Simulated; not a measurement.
**MnAu4: easy axis and its convergence**

Wanted: the anisotropy energy of MnAu4 on more than one mesh.

Program: an electronic-structure code. Level of theory: LDA; plane-wave spin-polarised DFT, collinear, default PAW files, self-consistent single point. Results are calculated unless marked as measured.

## 1. Starting point

It takes space group I4/m (No. 87, tetragonal). Conventional cell: a = 6.531 Å, b = 6.531 Å, c = 4.002 Å, α = 90.00°, β = 90.00°, γ = 90.00°. Nearest to Mn lie 12 Au at 2.86 to 2.93 Å. Au has 9 Au at 2.85 to 2.98 Å and 3 Mn at 2.86 to 2.93 Å nearest. Farther neighbours are not listed.

## 2. The magnetic state

The anisotropy is taken about the ferromagnetic state from the start «ferro +», the lowest with moments of 3 typed orders that finished (1 did not); other orders were not tried. Wavevectors q are in fractions of the reciprocal vectors of the smallest cell of the crystal, not of the conventional one.

input.yaml

```yaml
crystal:
  lattice:
    - [-3.2652766479, 3.2652766479, 2.0010586799]
    - [3.2652766479, -3.2652766479, 2.0010586799]
    - [3.2652766479, 3.2652766479, -2.0010586799]
  atoms:
    - { symbol: Mn, position: [0.0, 0.0, 0.0], spin: 3.5 }
    - { symbol: Au, position: [0.60154496, 0.79538826, 0.39693323] }
    - { symbol: Au, position: [0.79538826, 0.39845504, 0.1938433] }
    - { symbol: Au, position: [0.20461174, 0.60154496, 0.8061567] }
    - { symbol: Au, position: [0.39845504, 0.20461174, 0.60306677] }
magnetization:
  spin_polarized: true
kpoints:
  mp_grid: { grid: [14, 14, 14] }
hamiltonian:
  xc: lda
scf:
  occupations: { method: fermi_dirac, width: 0.1 }
  lower_state_search: "off"
checkpoint:
  write: ground.run
  compress: false
  write_wavefunctions: false
  write_every: 100000
```

On the command line:

```bash
$ dft run input.yaml --threads 4 --pin off --max-ram 8192MiB --backend cpu --events-out ev --progress --plain --runs-dir out
```

Numbers of over 12 decimals in the logs are rounded to 6 here.

Output:

```text
Engine: dft, aarch64-unknown-linux-gnu
Pseudopotentials: kind: paw
Pseudopotential: Mn, paw, valence charge 15, recommended cutoff 420 eV (normal), Mn.paw
Pseudopotential: Au, paw, valence charge 19, recommended cutoff 420 eV (normal), Au.paw
Functional definition: SPW92
  exchange = slater_x
  correlation = pw_c
Crystal: 5 atoms, lattice volume = 85.341 Å³
Basis set: ecut = 420 eV, 1671 PW (Γ)
Bands: 57, of which v1, the nominal top of the filled ones, is band 46 counted from 1 (45 counted from 0)
Symmetry: 8 space group operations
Space group: I4/m (ITA 87), of the structure as read, at distance tolerance 4.4e-5 Å
Magnetic group: BNS 87.75 (UNI 735), of the structure as read, at distance tolerance 4.4e-5 Å
k-points: 376 of 2744
Non-local potential: Mn, projectors of the file, l = 0: 3, l = 1: 2, l = 2: 3, l = 3: 1
Non-local potential: Au, projectors of the file, l = 0: 3, l = 1: 2, l = 2: 2, l = 3: 1
PAW form: soft (Blöchl's): semilocal exchange-correlation on the pseudo side does not see the compensation charge
PAW frozen core: Mn, regenerated for the run's functional, and the local potential with it (the file was generated under x = pbe(κ = 0.804, μ = 0.219515), c = pbe(β = 0.066725))
PAW frozen core: Au, regenerated for the run's functional, and the local potential with it (the file was generated under x = pbe(κ = 0.804, μ = 0.219515), c = pbe(β = 0.066725))
PAW one-centre angular grid: Mn, 590 points (default); XC on 64 Gauss nodes
PAW one-centre angular grid: Au, 590 points (default); XC on 64 Gauss nodes
Initial density: superposition of atomic densities (chi_scale 0.1, normalization cell, long waves kept (reshape's long-wave potential 0.01 eV rms))
Starting moments: Σ|m| = 3.5 μB on 1 of 5 sites
Initial wavefunctions: pseudopotential atomic-orbital guess
Functional: x = slater, c = lda
SCF iter   1: F=—  HF=-55329.177161 eV  |F-HF|=—  |Δ(HF+E_count)|=         —  Δρ=3.55e-1 (↑1.45e-1 ↓3.55e-1)  dr2=2.94e2  dr2_m=1.15e1  M=0.162 μB ∫|m|=0.289 μB  β_m=0.30  ethr=3.10e-3  ⟨swp⟩=5.6  Hψ=135352  notcnv=0  defer=524
preconditioner: auto → Kerker (q_TF=auto, 2.758 Å⁻¹)  [metal: Δε(μ)=0.001 eV  Ē_g=9.011 eV  σ=0.100 eV  W_gap=0.00  n_scr=36 (ndim 8)  ℏωp=28.7 eV  f_vac=0.000  D(μ)=6.26/eV (n_scr^D=62)]
spin=Collinear: Kerker preconditioning applied to the charge; magnetization (m = ρ↑ − ρ↓) channel mixes plain (no charge-response kernel on spin).
SCF iter   2: F=—  HF=-55305.816333 eV  |F-HF|=—  |Δ(HF+E_count)|=    2.34e1  Δρ=1.28e-1 (↑1.28e-1 ↓8.75e-2)  dr2=2.73e1  dr2_m=3.71e-1  M=3.360 μB ∫|m|=3.463 μB  β_m=0.30  ethr=3.10e-3  ⟨swp⟩=4.0  Hψ=102822  notcnv=0  defer=1959
SCF iter   3: F=—  HF=-55301.735426 eV  |F-HF|=—  |Δ(HF+E_count)|=    4.08e0  Δρ=4.18e-2 (↑2.52e-2 ↓4.18e-2)  dr2=3.66e0  dr2_m=2.12e-1  M=3.705 μB ∫|m|=3.896 μB  β_m=0.30  ethr=3.10e-3  ⟨swp⟩=3.7  Hψ=94911  notcnv=0  defer=1764
SCF iter   4: F=—  HF=-55300.992877 eV  |F-HF|=—  |Δ(HF+E_count)|=   7.43e-1  Δρ=3.84e-2 (↑3.84e-2 ↓9.89e-3)  dr2=2.35e0  dr2_m=3.18e-1  M=3.685 μB ∫|m|=3.897 μB  β_m=0.30  ethr=3.10e-3  ⟨swp⟩=2.4  Hψ=78404  notcnv=0  defer=1819
SCF iter   5: F=—  HF=-55301.086754 eV  |F-HF|=—  |Δ(HF+E_count)|=   9.39e-2  Δρ=4.50e-2 (↑1.40e-2 ↓4.50e-2)  dr2=2.70e0  dr2_m=2.51e-1  M=3.947 μB ∫|m|=4.152 μB  β_m=0.30  ethr=2.58e-3  ⟨swp⟩=3.1  Hψ=73567  notcnv=0  defer=1819
SCF iter   6: F=—  HF=-55300.856031 eV  |F-HF|=—  |Δ(HF+E_count)|=   2.31e-1  Δρ=2.68e-2 (↑1.26e-2 ↓2.68e-2)  dr2=3.40e-1  dr2_m=2.89e-1  M=4.006 μB ∫|m|=4.238 μB  β_m=0.30  ethr=2.58e-3  ⟨swp⟩=2.0  Hψ=57846  notcnv=0  defer=1807
SCF iter   7: F=—  HF=-55300.838123 eV  |F-HF|=—  |Δ(HF+E_count)|=   1.79e-2  Δρ=1.64e-2 (↑1.64e-2 ↓1.26e-2)  dr2=2.12e-2  dr2_m=1.63e-1  M=3.981 μB ∫|m|=4.230 μB  β_m=0.30  ethr=3.74e-4  ⟨swp⟩=2.1  Hψ=49582  notcnv=0  defer=1807
Mixer restart at iter 7: flushing history
spin-set hold released at iteration 7 (the charge has settled, or the pull on large starting moments outlasts its swing): the magnetisation degrees of freedom join the quasi-Newton model from the next iteration; the mixer history was flushed
SCF iter   8: F=—  HF=-55300.849718 eV  |F-HF|=—  |Δ(HF+E_count)|=   1.16e-2  Δρ=1.14e-2 (↑1.11e-2 ↓1.14e-2)  dr2=2.68e-3  dr2_m=9.82e-2  M=4.011 μB ∫|m|=4.267 μB  β_m=0.65  ethr=2.33e-5  ⟨swp⟩=2.0  Hψ=59504  notcnv=0  defer=1802
SCF iter   9: F=—  HF=-55300.885086 eV  |F-HF|=—  |Δ(HF+E_count)|=   3.54e-2  Δρ=8.55e-3 (↑8.55e-3 ↓3.72e-3)  dr2=1.16e-1  dr2_m=4.93e-3  M=4.035 μB ∫|m|=4.313 μB  β_m=0.52  ethr=2.95e-6  ⟨swp⟩=2.5  Hψ=81991  notcnv=0  defer=1802
SCF iter  10: F=—  HF=-55300.869965 eV  |F-HF|=—  |Δ(HF+E_count)|=   1.51e-2  Δρ=3.59e-4 (↑2.76e-4 ↓3.59e-4)  dr2=3.74e-4  dr2_m=2.53e-5  M=4.075 μB ∫|m|=4.356 μB  β_m=0.65  ethr=2.95e-6  ⟨swp⟩=2.1  Hψ=83942  notcnv=0  defer=1803
SCF iter  11: F=—  HF=-55300.869909 eV  |F-HF|=—  |Δ(HF+E_count)|=   5.53e-5  Δρ=1.24e-4 (↑1.15e-4 ↓1.24e-4)  dr2=9.51e-5  dr2_m=1.06e-6  M=4.074 μB ∫|m|=4.354 μB  β_m=0.82  ethr=4.11e-7  ⟨swp⟩=2.0  Hψ=67440  notcnv=0  defer=1803
SCF iter  12: F=—  HF=-55300.869890 eV  |F-HF|=—  |Δ(HF+E_count)|=   1.95e-5  Δρ=4.18e-5 (↑4.05e-5 ↓4.18e-5)  dr2=1.26e-5  dr2_m=3.43e-8  M=4.073 μB ∫|m|=4.354 μB  β_m=0.89  ethr=1.04e-7  ⟨swp⟩=1.0  Hψ=41293  notcnv=0  defer=1803
SCF iter  13: F=—  HF=-55300.869888 eV  |F-HF|=—  |Δ(HF+E_count)|=   2.22e-6  Δρ=1.01e-5 (↑6.39e-6 ↓1.01e-5)  dr2=1.55e-7  dr2_m=1.97e-8  M=4.073 μB ∫|m|=4.353 μB  β_m=0.94  ethr=1.38e-8  ⟨swp⟩=1.5  Hψ=43558  notcnv=0  defer=1803
SCF iter  14: F=—  HF=-55300.869888 eV  |F-HF|=—  |Δ(HF+E_count)|=   4.50e-8  Δρ=8.24e-6 (↑8.24e-6 ↓6.63e-6)  dr2=2.09e-7  dr2_m=1.23e-9  M=4.073 μB ∫|m|=4.353 μB  β_m=0.94  ethr=1.10e-10  ⟨swp⟩=9.5  Hψ=138342  notcnv=0
SCF iter  15: F=-55300.869888 eV  HF=-55300.869888 eV  |F-HF|=9.42e-9  |Δ(HF+E_count)|=   2.60e-8  Δρ=2.04e-6 (↑2.04e-6 ↓1.69e-6)  dr2=1.17e-8  dr2_m=6.61e-11  M=4.073 μB ∫|m|=4.353 μB  ethr=1.10e-10  ⟨swp⟩=1.0  Hψ=107574  notcnv=0
SCF 1 converged in 15 iterations: F = -55300.869888 eV  dr2 = 1.17e-8
[...]
SCF converged after 15 iterations
Magnetization: 4.0730 μB (47.5365 up, 43.4635 down)
Absolute magnetization: 4.3578 μB (∫|ρ↑−ρ↓|, with the PAW one-centre terms)
Spin contamination: 0.2621 ħ² per cell (⟨S²⟩ above its minimum at these occupations)
Per-site moments (μB) at R_I (Å): [(3.913319, 1.178713), (0.027848, 1.175107), (0.027848, 1.175107), (0.027848, 1.175107), (0.027848, 1.175107)]
Free energy (F): -55300.869888 eV
Harris-Foulkes:  -55300.869888 eV  (|F-HF|=9.42e-9)
Internal energy: -55300.816210 eV  (E = F + TS)
E sigma→0 (E₀):  -55300.843049 eV
Entropy (-TS):   -0.053678 eV (-10.736 meV/atom)
Fermi energy:    18.625410 eV
--- Per-component energies (eV) ---
  E_band       = -1170.783343
  E_kinetic    = 2716.889216
  E_local      = -8972.905248  (includes V_loc(G=0)·N_el)
  E_nonlocal   = 575.796503
  E_hartree    = 3761.668854
  E_xc         = -1017.021385
  E_vxc        = -1241.797179  (∫ρ·V_xc dr)
  E_paw        = -38939.193785  (= ΣΔE_a)
  E_vpaw       = -1772.113345  (= ΣTr[D̂ρ^β])
  E_aug_tail   = 0.005259  (compensation charges beyond the density's cutoff)
  E_ewald      = -13428.530447
  E_core_change = 2.474824  (= ΣΔE_core)
  E_smearing   = -0.053678  (= −TS)
  E_closure    = -0.000000  (closes the sum)
  Σ components = -55300.869888   (vs F -55300.869888, Δ=0.00e0)
```

Run time: 76 s. Hardware: 4 threads of Arm Neoverse V1, shared host; peak memory 2.1 GiB.

In the SCF lines HF is the Harris–Foulkes energy and dr2 the Hartree energy of the density residual, in eV; the loop may stop once dr2 is under the threshold and the program's other checks hold. Hψ counts applications of the Hamiltonian.

Site moment by atom:

```
atom  site moment (μB)
 Mn1              3.91
 Au2              0.03
 Au3              0.03
 Au4              0.03
 Au5              0.03
```

## 3. Anisotropy on a 16×16×16 mesh

Without spin–orbit coupling the computed energy does not depend on the moments' direction. This run adds it in second variation and turns the moments along several directions.

input.yaml, the sections that differ from step 2:

```yaml
crystal:
  lattice:
    - [-3.2652766479, 3.2652766479, 2.0010586799]
    - [3.2652766479, -3.2652766479, 2.0010586799]
    - [3.2652766479, 3.2652766479, -2.0010586799]
  atoms:
    - { symbol: Mn, position: [0.0, 0.0, 0.0], spin: 3.9 }
    - { symbol: Au, position: [0.60154496, 0.79538826, 0.39693323] }
    - { symbol: Au, position: [0.79538826, 0.39845504, 0.1938433] }
    - { symbol: Au, position: [0.20461174, 0.60154496, 0.8061567] }
    - { symbol: Au, position: [0.39845504, 0.20461174, 0.60306677] }
output:
  eigenstates:
    nscf_kmesh: { grid: [16, 16, 16] }
    top_band: c92
    magnetocrystalline_anisotropy: {}
checkpoint:
  read: ground.run
# magnetization, kpoints, hamiltonian, scf: as in step 2
```

Output:

```text
Warning: checkpoint.read: spin seed differs: saved …, current …; the loaded state replaces the seed-built initial guess (but the starting_ns of a DFT+U solve that opens without the state's occupation matrices), so the run may converge into the producing seed's basin, or, where the symmetry group that follows from this deck's starting moments and starting_ns does not hold the saved magnetisation, lose that magnetisation at its first build. Where atoms have moved since the state was saved, this difference can also decide whether moments are moved with them. A self-consistent run of this deck without the state starts from its starting moments and, under a DFT+U term, its starting_ns
[...]
Crystal: 5 atoms, lattice volume = 85.341 Å³
Basis set: ecut = 420 eV, 1671 PW (Γ)
Bands: 57, of which v1, the nominal top of the filled ones, is band 46 counted from 1 (45 counted from 0)
Symmetry: 8 space group operations
[...]
k-points: 376 of 2744
[...]
Stability of the state it starts from, as read at its close in the collinear treatment: not read negative (Ritz values of 1 − χ₀K, real part plus size of imaginary part, from 0.76 to 0.77, by its mixing steps under the symmetry group of the SCF that read it); its run was given moments
Starting moments: Σ|m| = 3.9 μB on 1 of 5 sites; this step starts from the density that it was given
[...]
iter 1 solved again at ethr=5.63e-9 eV; its pass at ethr=3.10e-3 eV (dr2=5.13e-6 eV) is discarded
[...]
SCF iter   2: F=-55300.869888 eV  HF=-55300.869888 eV  |F-HF|=5.75e-10  |Δ(HF+E_count)|=   5.77e-9  Δρ=5.42e-7 (↑5.42e-7 ↓4.37e-7)  dr2=1.08e-9  dr2_m=1.12e-11  M=4.073 μB ∫|m|=4.353 μB  ethr=1.33e-11  ⟨swp⟩=6.5  Hψ=140927  notcnv=0
SCF 1 converged in 2 iterations: F = -55300.869888 eV  dr2 = 1.08e-9
[...]
NSCF: frozen V_eff on 554 k-points
Magnetocrystalline anisotropy: 0 of 554 k-points coupled
Magnetocrystalline anisotropy: 57 of 554 k-points coupled
[...]
Magnetocrystalline anisotropy: 554 of 554 k-points coupled
SCF converged after 2 iterations
Magnetization: 4.0730 μB (47.5365 up, 43.4635 down)
Absolute magnetization: 4.3578 μB (∫|ρ↑−ρ↓|, with the PAW one-centre terms)
[...]
Per-site moments (μB) at R_I (Å): [(3.913314, 1.178713), (0.027848, 1.175107), (0.027848, 1.175107), (0.027848, 1.175107), (0.027848, 1.175107)]
Free energy (F): -55300.869888 eV
[...]
Internal energy: -55300.816210 eV  (E = F + TS)
E sigma→0 (E₀):  -55300.843049 eV
Entropy (-TS):   -0.053678 eV (-10.736 meV/atom)
Fermi energy:    18.625397 eV
[...]
--- Band table (eV; the first three rows and the last of 752) ---
  k-point 0 ↑: bands = [... 42 lower, 16.5089, 16.5425, 17.0246, 17.0246, 19.7381, 20.2621, 20.2621, 21.0059, ... 7 higher]
  k-point 1 ↑: bands = [... 42 lower, 16.5077, 16.5141, 17.0413, 17.0723, 19.2383, 20.2313, 20.3263, 21.5533, ... 7 higher]
  k-point 2 ↑: bands = [... 42 lower, 16.4474, 16.5454, 17.0812, 17.1556, 18.5156, 20.1567, 20.3990, 22.5082, ... 7 higher]
  k-point 375 ↓: bands = [... 42 lower, 16.8988, 16.8988, 19.9719, 19.9927, 19.9927, 20.0784, 20.0914, 20.2149, ... 7 higher]
```

Run time: 5.9 min. Hardware: 4 threads; peak memory 3.1 GiB.

Read from the output:

* free energy: -55300.8699 eV
* magnetization: 4.073 μB
* symmetry operations: 8
* final state: ferromagnetic
* kernel scale: 1.004
* Goldstone residual: 0.004778
* uniaxial constants K1, K2: 0.1069, 0.001628 meV
* K1, K2 by tetrahedra: 0.1488, -0.006412 meV

Force theorem, second variation; meV a cell from the first direction. Anisotropy, by row:

```
      x        y       z  energy (meV)  energy tetrahedra (meV)  beyond first order (meV)  spread (meV)  spread tetrahedra (meV)  on atom Mn1 (meV)  on atom Au2 (meV)  on atom Au3 (meV)  on atom Au4 (meV)  on atom Au5 (meV)
      0        0       1             0                        0                   3.25e-4             0                        0                  0                  0                  0                  0                  0
-0.7071   0.7071       0         0.109                   0.1452                   4.39e-4         0.161                    0.301           -0.07308           -0.07581             0.1633             0.1633           -0.07581
-0.9659   0.2588       0        0.1086                   0.1408                   4.52e-4        0.1634                    0.267           -0.07252            -0.1161             0.2028             0.2028            -0.1161
-0.9659  -0.2588       0        0.1079                   0.1409                   4.69e-4        0.1489                   0.2768           -0.07249            0.00315            0.08297            0.08297            0.00315
   -0.5      0.5  0.7071       0.05398                   0.0735                   4.44e-4        0.1248                   0.2495           -0.03697           -0.03803            0.08145            0.08145           -0.03803
    0.5     -0.5  0.7071       0.05398                   0.0735                   4.44e-4        0.1245                   0.2495           -0.03697           -0.03803            0.08145            0.08145           -0.03803
```

Energies count from the first direction. The columns «spread» are the scatter between sub-meshes. A cell here is the cell of the run, with 5 atoms. «Beyond first order» is the run's estimate of what its approximation leaves out. The last columns give the parts found on single atoms, which need not add up to the whole.

The directions spread over 0.109 meV a cell, the easiest of those tried, (0.00, 0.00, 1.00), lying 0° from the conventional c axis. The largest of the run's measures of uncertainty (scatter between sub-meshes where computed, gap between the sums, terms beyond first order) is 0.301 meV.

## 4. Anisotropy on a 22×22×22 mesh

Differences of this size are sensitive to the sampling, so the pass is repeated on another mesh.

Changes to input.yaml since step 3:

```diff
@@ -22,3 +22,3 @@
   eigenstates:
-    nscf_kmesh: { grid: [16, 16, 16] }
+    nscf_kmesh: { grid: [22, 22, 22] }
     top_band: c92
```

Output:

```text
[...]
Crystal: 5 atoms, lattice volume = 85.341 Å³
Basis set: ecut = 420 eV, 1671 PW (Γ)
Bands: 57, of which v1, the nominal top of the filled ones, is band 46 counted from 1 (45 counted from 0)
Symmetry: 8 space group operations
[...]
k-points: 376 of 2744
[...]
SCF iter   2: F=-55300.869888 eV  HF=-55300.869888 eV  |F-HF|=5.75e-10  |Δ(HF+E_count)|=   5.77e-9  Δρ=5.42e-7 (↑5.42e-7 ↓4.37e-7)  dr2=1.08e-9  dr2_m=1.12e-11  M=4.073 μB ∫|m|=4.353 μB  ethr=1.33e-11  ⟨swp⟩=6.5  Hψ=140927  notcnv=0
SCF 1 converged in 2 iterations: F = -55300.869888 eV  dr2 = 1.08e-9
[...]
Magnetocrystalline anisotropy: 0 of 1404 k-points coupled
Magnetocrystalline anisotropy: 116 of 1404 k-points coupled
[...]
Magnetocrystalline anisotropy: 1404 of 1404 k-points coupled
SCF converged after 2 iterations
Magnetization: 4.0730 μB (47.5365 up, 43.4635 down)
Absolute magnetization: 4.3578 μB (∫|ρ↑−ρ↓|, with the PAW one-centre terms)
[...]
Per-site moments (μB) at R_I (Å): [(3.913314, 1.178713), (0.027848, 1.175107), (0.027848, 1.175107), (0.027848, 1.175107), (0.027848, 1.175107)]
Free energy (F): -55300.869888 eV
[...]
Internal energy: -55300.816210 eV  (E = F + TS)
E sigma→0 (E₀):  -55300.843049 eV
Entropy (-TS):   -0.053678 eV (-10.736 meV/atom)
Fermi energy:    18.625397 eV
[...]
--- Band table (eV; the first three rows and the last of 752) ---
  k-point 0 ↑: bands = [... 42 lower, 16.5089, 16.5425, 17.0246, 17.0246, 19.7381, 20.2621, 20.2621, 21.0059, ... 7 higher]
  k-point 1 ↑: bands = [... 42 lower, 16.5077, 16.5141, 17.0413, 17.0723, 19.2383, 20.2313, 20.3263, 21.5533, ... 7 higher]
  k-point 2 ↑: bands = [... 42 lower, 16.4474, 16.5454, 17.0812, 17.1556, 18.5156, 20.1567, 20.3990, 22.5082, ... 7 higher]
  k-point 375 ↓: bands = [... 42 lower, 16.8988, 16.8988, 19.9719, 19.9927, 19.9927, 20.0784, 20.0914, 20.2149, ... 7 higher]
```

It took 19 min on 4 threads; peak memory 5.3 GiB.

Numbers from this step:

| Property | Result |
| --- | --- |
| free energy | -55300.8699 eV |
| magnetization | 4.073 μB |
| symmetry operations | 8 |
| final state | ferromagnetic |
| kernel scale | 1.004 |
| Goldstone residual | 0.004801 |
| uniaxial constants K1, K2 | 0.1011, -9.31e-4 meV |
| K1, K2 by tetrahedra | 0.1355, 5.09e-4 meV |

Force theorem, second variation; meV a cell from the first direction. Anisotropy, by row:

```
      x        y       z  energy (meV)  energy tetrahedra (meV)  beyond first order (meV)  spread (meV)  spread tetrahedra (meV)  on atom Mn1 (meV)  on atom Au2 (meV)  on atom Au3 (meV)  on atom Au4 (meV)  on atom Au5 (meV)
      0        0       1             0                        0                   3.25e-4             0                        0                  0                  0                  0                  0                  0
-0.7071   0.7071       0        0.1008                   0.1377                   4.42e-4       0.07155                    0.176           -0.07297           -0.07766             0.1615             0.1615           -0.07766
-0.9659   0.2588       0        0.1002                   0.1353                   4.53e-4       0.07064                   0.1675           -0.07247            -0.1183             0.2012             0.2012            -0.1183
-0.9659  -0.2588       0       0.09946                    0.135                   4.69e-4       0.07088                   0.1608           -0.07246            9.33e-4            0.08129            0.08129            9.33e-4
   -0.5      0.5  0.7071       0.05048                  0.06831                   4.45e-4       0.03957                   0.1168           -0.03687           -0.03859            0.08073            0.08073           -0.03859
    0.5     -0.5  0.7071       0.05048                  0.06831                   4.45e-4       0.04132                   0.1168           -0.03687           -0.03859            0.08073            0.08073           -0.03859
```

The directions spread over 0.101 meV a cell, the easiest of those tried, (0.00, 0.00, 1.00), lying 0° from the conventional c axis. The largest of the run's measures of uncertainty (scatter between sub-meshes where computed, gap between the sums, terms beyond first order) is 0.176 meV.

## 5. Convergence

```
    mesh  range of energies (meV a cell)  easiest, from c (°)     time
16×16×16                           0.109                    0  5.9 min
22×22×22                           0.101                    0   19 min
```

## 6. What came out

```json
{
 "easiest direction tried": "(0.00, 0.00, 1.00)",
 "angle of the lowest from c": "0°",
 "spread of the directions' energies": "0.101 meV a cell"
}
```

What this shows: On the finest mesh the easiest of the directions tried lies 0° from the c axis, and turning to the hardest one tried costs 0.101 meV a cell of 5 atoms; the run's largest measure of uncertainty is 0.176 meV. Between the last two meshes the direction of the smeared sum stays and the size goes from 0.109 to 0.101 meV. Both sums on all meshes give this direction, though the scatter between sub-meshes is large.

**Limits.** The anisotropy comes from the force theorem. The anisotropy from dipole–dipole forces, which matters for large moments, is not included. The cell is a computed entry of a database, at its computed volume; whether it is the phase that this substance takes at low temperature was not checked, so the results belong to this structure alone. The program's own search for lower states was off in the run that this rests on.

[Logs and program files are shortened in this print: banners, set-up blocks, solver, clock and traceback lines can be left out without a mark of their own.]

[Logs are printed without paths, hosts, clocks, repeated set-up lines and the standing remarks that a program may print on its own settings, such as how far it seeks lower states.]

[Hosts, paths, dates, database ids (printed as entryN), source tags and the programs' standing remarks are cut or masked in the printed files.]

[Where a cell is said to come from a database of computed structures, the database is the Materials Project.]
